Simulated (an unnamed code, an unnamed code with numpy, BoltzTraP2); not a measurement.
# Cs2O: electron mobility, impurity against temperature, fitted and tested on a withheld row

System: Cs2O, 2 Cs and 1 O in the cell, space group R-3m. Cell as run: a = 6.874, b = 6.874, c = 6.874 Å, angles 33.9, 33.9, 33.9°, 3 atoms. From the study “What limits the mobility in Cs2O”.

Method: DFT LDA, scalar-relativistic, plane waves, PAW (unnamed code). Settings shared by all rows: cutoff 420 eV. The relaxation-time mobilities include in-scattering, computed again from the inputs after a first pass without it. The continuum model cannot tell whether a carrier traps itself on a few atoms, as holes do in many halides and oxides. Two models stand side by side: the polaron model dresses the carrier and counts polar modes alone, while the relaxation-time model keeps the bare mass and adds acoustic and impurity scattering, so their mobilities need not agree. Hellwarth's formula also reads low where kT is well under the phonon energy, by about 3kT/2ħω. These are closed-form models on parabolic, isotropic bands, good for trends.

Models at n = N_ionised = 1e16 cm^-3; no intervalley or optical deformation scattering.

The table, with one value held back:

| temperature (K) | electron mobility, impurity (cm²/Vs) |
| --- | --- |
| 100 | 15000 |
| 150 | 23900 |
| 200 | 33600 |
| 300 | ? |
| 400 | 78600 |
| 500 | 104000 |
| 700 | 160000 |

What electron mobility, impurity should the row at temperature = 300 K hold? Fit a suitable law to the other rows.

**Law.** Phonon-limited mobilities often follow a power of the temperature over a limited range, a straight line of ln μ against ln T. Only rows from 200 K up are used. In symbols, ln μ = c0 + c1 ln T, with electron mobility, impurity in cm²/Vs.

**Fit.** Least squares on 4 rows: the means are 6.01388 for ln T and 11.3073 for ln μ; the sums about the means are Sxx = 0.841449 and Sxy = 1.04616. So c1 = Sxy/Sxx = 1.2433 and c0 = 11.3073 − c1 × 6.01388 = 3.8304.

| temperature (K) | ln T | ln μ | computed | fit | computed − fit |
| --- | --- | --- | --- | --- | --- |
| 200 | 5.2983 | 10.4223 | 33600 | 33449.0 | 151.0 |
| 400 | 5.9915 | 11.2721 | 78600 | 79192.1 | -592.1 |
| 500 | 6.2146 | 11.5521 | 104000 | 104507.3 | -507.3 |
| 700 | 6.5511 | 11.9829 | 160000 | 158797.1 | 1202.9 |

The exponent is c1 = 1.24, so μ goes as T^1.2 over this range.

**Prediction.** At temperature = 300 K, ln T = 5.7038, the fit gives ln μ = 10.9219, so the law predicts 55377.8 cm²/Vs. The computed value is 55000 cm²/Vs, 377.8 below the prediction (0.7 % of it). The row lies between fitted rows, so this is an interpolation.

Measured cost of this study's runs, whether or not they are used above (LDA, Cs2O, 3 atoms), all on 2 threads of Arm Neoverse V2, shared host:

| program | run | k-mesh | cutoff | dense mesh | runs | wall time |
| --- | --- | --- | --- | --- | --- | --- |
| unnamed code | SCF | 6×6×6 | 420 eV | – | 2 | 1.9 to 3.2 s each |
| unnamed code | cell relaxation | 9×9×9 | 420 eV | – | 3 | 7.2 to 42 s each |
| unnamed code | SCF | 9×9×9 | 420 eV | – | 2 | 3.1 to 13 s each |
| unnamed code | SCF, dense-mesh levels and bands, from a saved state | 9×9×9 | 420 eV | 18×18×18 | 1 | 18 s |
| unnamed code | SCF and states at listed k-points, from a saved state | 9×9×9 | 420 eV | – | 1 | 7.4 s |
| BoltzTraP2 | BoltzTraP2 interpolation and integration | – | – | 18×18×18 | 1 | 5.2 s |
| unnamed code | relaxation of atoms and states at listed k-points | 6×6×6 | 420 eV | – | 6 | 5.8 to 12 s each |
| unnamed code | DFPT phonons | 9×9×9 | 420 eV | – | 1 | 2.9 min |

[Hosts, paths, dates, database ids (printed as entryN), source tags and the programs' standing remarks are cut or masked in the printed files.]
